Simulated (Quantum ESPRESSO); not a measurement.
# Calculated records

```
! title: NaMgF3 (Neighborite): zone-centre phonons
! method: DFT LDA, scalar-relativistic, plane waves, GBRV ultrasoft pseudopotentials
! program: Quantum ESPRESSO 7.5
! settings of one run: cutoff 55 Ry, 8×8×8 k-mesh, fixed occupations, response threshold 1.00e-18, field response on, q point (0, 0, 0)
! notes: The database entry behind the starting cell lists a temperature of 1273 K. The lowest mode is imaginary for some values of V/V0 and real for others. These are harmonic frequencies at zero temperature: anharmonic shifts and linewidths and thermal expansion are left out.
! space group after relaxation: Pm-3m
! volume per atom: 11.3 Å³
! gap on the k-mesh: 6.03 eV
! highest optical zone-centre mode (no LO-TO term): 591.5 cm⁻¹
! lowest optical zone-centre mode: -56.7 cm⁻¹
! highest mode moved by the LO-TO term: 669.9 cm⁻¹
! mean high-frequency dielectric constant: 1.98
! largest Born charge in size (third of the trace): 1.90 e
! imaginary optical modes at the zone centre (no q mesh in this session): yes
CELL_PARAMETERS angstrom
3.83293 0.00000 0.00000
0.00000 3.83293 0.00000
0.00000 0.00000 3.83293
ATOMIC_POSITIONS crystal
Na 0.00000 0.00000 0.00000
Mg 0.50000 0.50000 0.50000
F 0.50000 0.50000 0.00000
F 0.00000 0.50000 0.50000
F 0.50000 0.00000 0.50000
```

Measured cost of this study's runs, whether or not they are used above (LDA, NaMgF3, 5 atoms), on shared hosts:

| program | run | k-mesh | cutoff | hardware | runs | wall time |
| --- | --- | --- | --- | --- | --- | --- |
| Quantum ESPRESSO's pw.x | SCF | 6×6×6 | 55 Ry | 4 MPI ranks of Intel Xeon Platinum 8375C at 2.90GHz (Ice Lake) | 1 | 6.5 s |
| Quantum ESPRESSO's pw.x | cell relaxation | 6×6×6 | 66 Ry | 4 MPI ranks of Intel Xeon Platinum 8375C at 2.90GHz (Ice Lake) | 1 | 41 s |
| Quantum ESPRESSO's pw.x | SCF | 8×8×8 | 55 Ry | 4 MPI ranks of Intel Xeon Platinum 8375C at 2.90GHz (Ice Lake) | 5 | 9.8 to 10 s each |
| Quantum ESPRESSO's ph.x | phonons by linear response | 8×8×8 | 55 Ry | 4 MPI ranks of Intel Xeon Platinum 8375C at 2.90GHz (Ice Lake) | 5 | 5.3 to 5.7 min each |
| Quantum ESPRESSO's dynmat.x | zone-centre modes, IR and Raman | 8×8×8 | 55 Ry | 1 thread of Intel Xeon Platinum 8375C at 2.90GHz (Ice Lake) | 2 | 0.57 s each |

Each time is that of one step. Some steps read the files of earlier runs, which need not all be listed here.

[Host names and launcher messages were left out of these logs when they were recorded.]

[Logs are printed without paths, hosts, clocks, repeated set-up lines and the standing remarks that a program may print on its own settings, such as how far it seeks lower states.]

[Hosts, paths, dates, database ids (printed as entryN), source tags and the programs' standing remarks are cut or masked in the printed files.]
